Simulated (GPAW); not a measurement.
## Br K ELNES/XANES of CsBr (Pm-3m) from DFT

Aim: the dependence of the Br K near-edge features of CsBr (Pm-3m) on volume.

Method: X-ray absorption from dipole matrix elements to empty bands, plane-wave PAW PBE, in GPAW 26.7.0.

The database entry behind the starting cell differs from later determinations by our own check (0.1 to 0.3 % short, probably kX units), so it need not match the best structure at ambient conditions.

## 1. The structure

It takes space group Pm-3m (No. 221, cubic). Conventional cell: a = 4.286 Å, b = 4.286 Å, c = 4.286 Å, α = 90.00°, β = 90.00°, γ = 90.00°. Nearest to Cs lie 8 Br at 3.71 Å. Nearest to Br lie 8 Cs at 3.71 Å. Farther neighbours and most contacts between anions are not listed.

Coordinates:

```xyz
2
Lattice="4.2860 0.0000 0.0000 0.0000 4.2860 0.0000 0.0000 0.0000 4.2860" Properties=species:S:1:pos:R:3 pbc="T T T"
Cs    0.0000    0.0000    0.0000
Br    2.1430    2.1430    2.1430
```

## 2. The field without a hole

The ground state comes first: it tells whether the system has a gap, which decides how the excited electron is treated.

Input file scf.py:

```python
import numpy as np
from ase import Atoms
from ase.parallel import parprint, paropen
from gpaw import GPAW, PW, FermiDirac, Mixer, MixerDif, setup_paths
from gpaw.test import gen
setup_paths.insert(0, '.')
gen('Br', name='nch1s', xcname='PBE', corehole=(1, 0, 0), write_xml=True)
from gpaw.mpi import world
world.barrier()

atoms = Atoms('CsBr',
    cell=[[4.286, 0, 0],
     [0, 4.286, 0],
     [0, 0, 4.286]],
    scaled_positions=[[0, 0, 0],
     [0.5, 0.5, 0.5]],
    pbc=True)
atoms.calc = calc = GPAW(legacy_gpaw=True, mode=PW(430), xc='PBE', setups={1: 'nch1s'},
    kpts={'size': (6, 6, 6), 'gamma': True}, occupations=FermiDirac(0.05),
    charge=0, mixer=Mixer(0.1, 5, 50), maxiter=150,
    convergence={'density': 0.0001}, txt='scf.txt')
energy = atoms.get_potential_energy() + calc.get_reference_energy()
ef = calc.get_fermi_level()
out = dict(energy=energy, fermi=ef, forces=atoms.get_forces().tolist())
parprint(f'all-electron energy {energy:.4f} eV, Fermi level {ef:.4f} eV')
ev = np.array([[calc.get_eigenvalues(k, s) for k in range(len(calc.get_ibz_k_points()))] for s in range(calc.get_number_of_spins())])
out['homo'], out['lumo'], out['counts'] = ev[ev < ef].max(), ev[ev > ef].min(), sorted(set((ev < ef).sum((0, 2)).tolist()))
out['filled'] = (ev[:, 0] < ef).sum(1).tolist()
import json
with paropen('out.json', 'w') as f:
    json.dump(out, f)
```

The run is started by

```console
OMP_NUM_THREADS=1 mpirun -n 2 gpaw python scf.py
```

Numbers of over 12 decimals in the logs are rounded to 6 here.

The program printed:

```text
Input parameters:
  convergence: {density: 0.0001}
  kpts: {gamma: True,
         size: (6, 6, 6)}
  maxiter: 150
  mixer: {backend: pulay,
          beta: 0.1,
          method: separate,
          nmaxold: 5,
          weight: 50}
  mode: {ecut: 430.0,
         name: pw}
  occupations: {fixmagmom: False,
                name: fermi-dirac,
                width: 0.05}
  setups: {1: nch1s}
  xc: PBE

Initialize ...

[... PAW data sets ...]

Reference energy: -282702.325093  # eV

Spin-paired calculation

[... convergence settings ...]
Symmetries present (total): 48
  [... symmetry matrices ...]

216 k-points: 6 x 6 x 6 Monkhorst-Pack grid + [1/12,1/12,1/12]
20 k-points in the irreducible part of the Brillouin zone
       k-points in crystal coordinates                weights
   0:     0.00000000    0.00000000    0.00000000          1/216
   1:     0.16666667    0.00000000    0.00000000          6/216
   2:     0.16666667    0.16666667    0.00000000         12/216
   3:     0.16666667    0.16666667    0.16666667          8/216
   4:     0.33333333    0.00000000    0.00000000          6/216
   5:     0.33333333    0.16666667    0.00000000         24/216
   6:     0.33333333    0.16666667    0.16666667         24/216
   7:     0.33333333    0.33333333    0.00000000         12/216
   8:     0.33333333    0.33333333    0.16666667         24/216
   9:     0.33333333    0.33333333    0.33333333          8/216
          ...
  19:     0.50000000    0.50000000    0.50000000          1/216

Wave functions: Plane wave expansion
  Cutoff energy: 430.000 eV
  Number of coefficients (min, max): 1568, 1628
  Pulay-stress correction: 0.000000 eV/Ang^3 (de/decut=0.000000)
  Using FFTW library
  Wavefunction extrapolation:
    Improved wavefunction reuse through dual PAW basis

Occupation numbers: Fermi-Dirac:
  width: 0.0500  # eV

Eigensolver
   Davidson(niter=2)

Densities:
  Coarse grid: 21*21*21 grid
  Fine grid: 42*42*42 grid
  Total Charge: 0.000000

Density mixing:
  Method: separate
  Backend: pulay
  Linear mixing parameter: 0.1
  old densities: 5
  Width of damping distribution: 1.1
  Damping of long wavelength oscillations: 50

[... Hamiltonian set-up ...]
Number of atoms: 2
Number of atomic orbitals: 9
Number of bands in calculation: 9
Number of valence electrons: 16
Bands to converge: occupied

... initialized

Initializing position-dependent things.

Density initialized from atomic densities
Creating initial wave functions:
  9 bands from LCAO basis set

Positions:
   0 Cs     0.000000    0.000000    0.000000    ( 0.0000,  0.0000,  0.0000)
   1 Br     2.143000    2.143000    2.143000    ( 0.0000,  0.0000,  0.0000)

Unit cell:
           periodic     x           y           z      points  spacing
  1. axis:    yes    4.286000    0.000000    0.000000    21     0.2041
  2. axis:    yes    0.000000    4.286000    0.000000    21     0.2041
  3. axis:    yes    0.000000    0.000000    4.286000    21     0.2041

  Lengths:   4.286000   4.286000   4.286000
  Angles:   90.000000  90.000000  90.000000

Effective grid spacing dv^(1/3) = 0.2041

iter:   1    -6.306740
iter:   2    -6.186273   -2.34  -1.22
iter:   3    -5.971140   -1.86  -1.30
iter:   4    -5.963133   -2.78  -1.60
iter:   5    -5.964280   -3.08  -1.74
iter:   6    -5.962577c  -4.44  -2.24
iter:   7    -5.961130c  -3.70  -2.31
iter:   8    -5.961776c  -4.09  -2.39
iter:   9    -5.961540c  -5.17  -2.54
iter:  10    -5.961492c  -5.85  -2.63
iter:  11    -5.961232c  -4.14  -2.65
iter:  12    -5.961200c  -5.88  -3.30
iter:  13    -5.961200c  -7.15  -3.63
iter:  14    -5.961205c  -6.45  -3.63
iter:  15    -5.961200c  -6.15  -3.60
iter:  16    -5.961200c  -7.78c -4.25c

Converged after 16 iterations.

Dipole moment: (-0.000000, -0.000000, -0.000000) |e|*Ang

Energy contributions relative to reference atoms: (reference = -282702.325093)

Kinetic:         +8.986641
Potential:       -8.092626
External:        +0.000000
XC:              -6.765835
Entropy (-ST):   +0.000000
Local:           -0.089380
SIC:             +0.000000
--------------------------
Free energy:     -5.961200
Extrapolated:    -5.961200

Showing only first 2 kpts
 Kpt  Band  Eigenvalues  Occupancy
  0     6      2.26779    2.00000
  0     7      2.26779    2.00000
  0     8      6.79879    0.00000

  1     6      2.21694    2.00000
  1     7      2.21694    2.00000
  1     8      7.45241    0.00000

Fermi level: 4.04855

Gap: 4.531 eV
Transition (v -> c):
  (s=0, k=0, n=7, [0.00, 0.00, 0.00]) -> (s=0, k=0, n=8, [0.00, 0.00, 0.00])
No difference between direct/indirect transitions

Forces in eV/Ang:
  0 Cs   -0.00000    0.00000    0.00000
  1 Br   -0.00000   -0.00000   -0.00000
Scalar-relativistic atomic PBE calculation for Br (Bromine, Z=35)
Core hole in 1s state (1s occupation: 2.0)
600 radial gridpoints.
|------------------------------------------------|
|------------------------------------------------|
[... the atom generator's iteration count ...]

Energy contributions:
-------------------------
Kinetic:    +2660.719673
XC:           -92.076357
Potential:  -5174.252914
-------------------------
Total:      -2605.609598

state      eigenvalue         ekin         rmax
-----------------------------------------------
1s^2.0 :  -489.075600   624.441945        0.028
2s^2.0 :   -63.658309   122.285581        0.159
2p^6.0 :   -56.176442   118.783820        0.127
3s^2.0 :    -8.744304    29.230806        0.484
3p^6.0 :    -6.376294    26.535940        0.481
3d^10.0:    -2.451924    21.461596        0.431
4s^2.0 :    -0.739423     4.268004        1.420
4p^5.0 :    -0.288869     2.746496        1.669
-----------------------------------------------
(units: Bohr and Hartree)

Generating PAW setup
Kinetic energy of the core from tauc = 2673.310105
Cutoffs:
rc(s)=2.100
rc(p)=2.100
rc(d)=2.100
rc(vbar)=1.890
rc(comp)=2.100
rc(nct)=2.100

Kinetic energy of the core states: 2638.451183
Charge: 0.0
Core electrons: 28.0
Valence electrons: 7.0
Pseudo-core charge: 0.341532
Shape function alpha=2.268
Pseudo-electron charge 7.967037
state    eigenvalue         norm
--------------------------------
4s(2) :    -0.739423     1.281786
*s    :     0.260577
4p(5) :    -0.288869     1.012387
*p    :     0.711131
*d    :     0.000000
--------------------------------

Diagonalizing with gridspacing h=0.050

state   all-electron     PAW
-------------------------------
4s:      -0.739423    -0.739830
4p:      -0.288869    -0.289260
*d:                    0.042394
*f:                    0.074501
-------------------------------
all-electron energy -282708.2863 eV, Fermi level 4.0485 eV
```

Wall time 5.4 s (2 MPI ranks of Arm Neoverse V2, shared host); peak memory 0.16 GiB; 11 s of CPU time.

The mesh shows a gap of 4.53 eV, so the hole is first treated in a charged cell, without the excited electron.

## 3. Reference energy of the supercell

The photon energy needs a difference of total energies, so the cell and mesh of the coming hole run are first run without a hole.

scf.py: that of step 2 with these lines changed.

```diff
@@ -10,11 +10,13 @@
 
-atoms = Atoms('CsBr',
-    cell=[[4.286, 0, 0],
-     [0, 4.286, 0],
-     [0, 0, 4.286]],
+atoms = Atoms('Cs2Br2',
+    cell=[[4.286, 0, 4.286],
+     [0, 4.286, 4.286],
+     [-4.286, 0, 4.286]],
     scaled_positions=[[0, 0, 0],
-     [0.5, 0.5, 0.5]],
+     [0.5, 0, 0.5],
+     [0.25, 0.5, 0.75],
+     [0.75, 0.5, 0.25]],
     pbc=True)
-atoms.calc = calc = GPAW(legacy_gpaw=True, mode=PW(430), xc='PBE', setups={1: 'nch1s'},
-    kpts={'size': (6, 6, 6), 'gamma': True}, occupations=FermiDirac(0.05),
+atoms.calc = calc = GPAW(legacy_gpaw=True, mode=PW(430), xc='PBE', setups={2: 'nch1s'},
+    kpts={'size': (4, 4, 4), 'gamma': True}, occupations=FermiDirac(0.02),
     charge=0, mixer=Mixer(0.1, 5, 50), maxiter=150,
```

The program printed:

```text
Input parameters:
  convergence: {density: 0.0001}
  kpts: {gamma: True,
         size: (4, 4, 4)}
  maxiter: 150
  mixer: {backend: pulay,
          beta: 0.1,
          method: separate,
          nmaxold: 5,
          weight: 50}
  mode: {ecut: 430.0,
         name: pw}
  occupations: {fixmagmom: False,
                name: fermi-dirac,
                width: 0.02}
  setups: {2: nch1s}
  xc: PBE

Initialize ...

[...]
4s(2) :    -0.739423     1.281786
*s    :     0.260577
4p(5) :    -0.288869     1.012387
*p    :     0.711131
*d    :     0.000000
--------------------------------

Diagonalizing with gridspacing h=0.050

state   all-electron     PAW
-------------------------------
4s:      -0.739423    -0.739830
4p:      -0.288869    -0.289260
*d:                    0.042394
*f:                    0.074501
-------------------------------
all-electron energy -565416.5725 eV, Fermi level 4.0485 eV
[key lines of the parts left out:]
Converged after 21 iterations.
Dipole moment: (-0.000000, -0.000000, 0.000000) |e|*Ang
Free energy:    -11.923182
Fermi level: 4.04851
```

The job ended after 11 s (2 MPI ranks; peak memory 0.2 GiB; 21 s of CPU time).

Reference energy: -565416.573 eV with the cores included.

(Continued in part 2 of 3.)

[Banner, clock and machine lines of the logs are left out without a mark of their own.]

[Logs are printed without paths, hosts, clocks, repeated set-up lines and the standing remarks that a program may print on its own settings, such as how far it seeks lower states.]

[Hosts, paths, dates, database ids (printed as entryN), source tags and the programs' standing remarks are cut or masked in the printed files.]

[Lists of maxima count a maximum above −3 eV only where it reaches 4 % of the highest in the window and stands out from its surroundings by 2 % of it (1.5 % where it reaches 55 %); shoulders and weaker maxima are passed over, and of the rest the first, up to two pre-edge ones and the few strongest are named.]
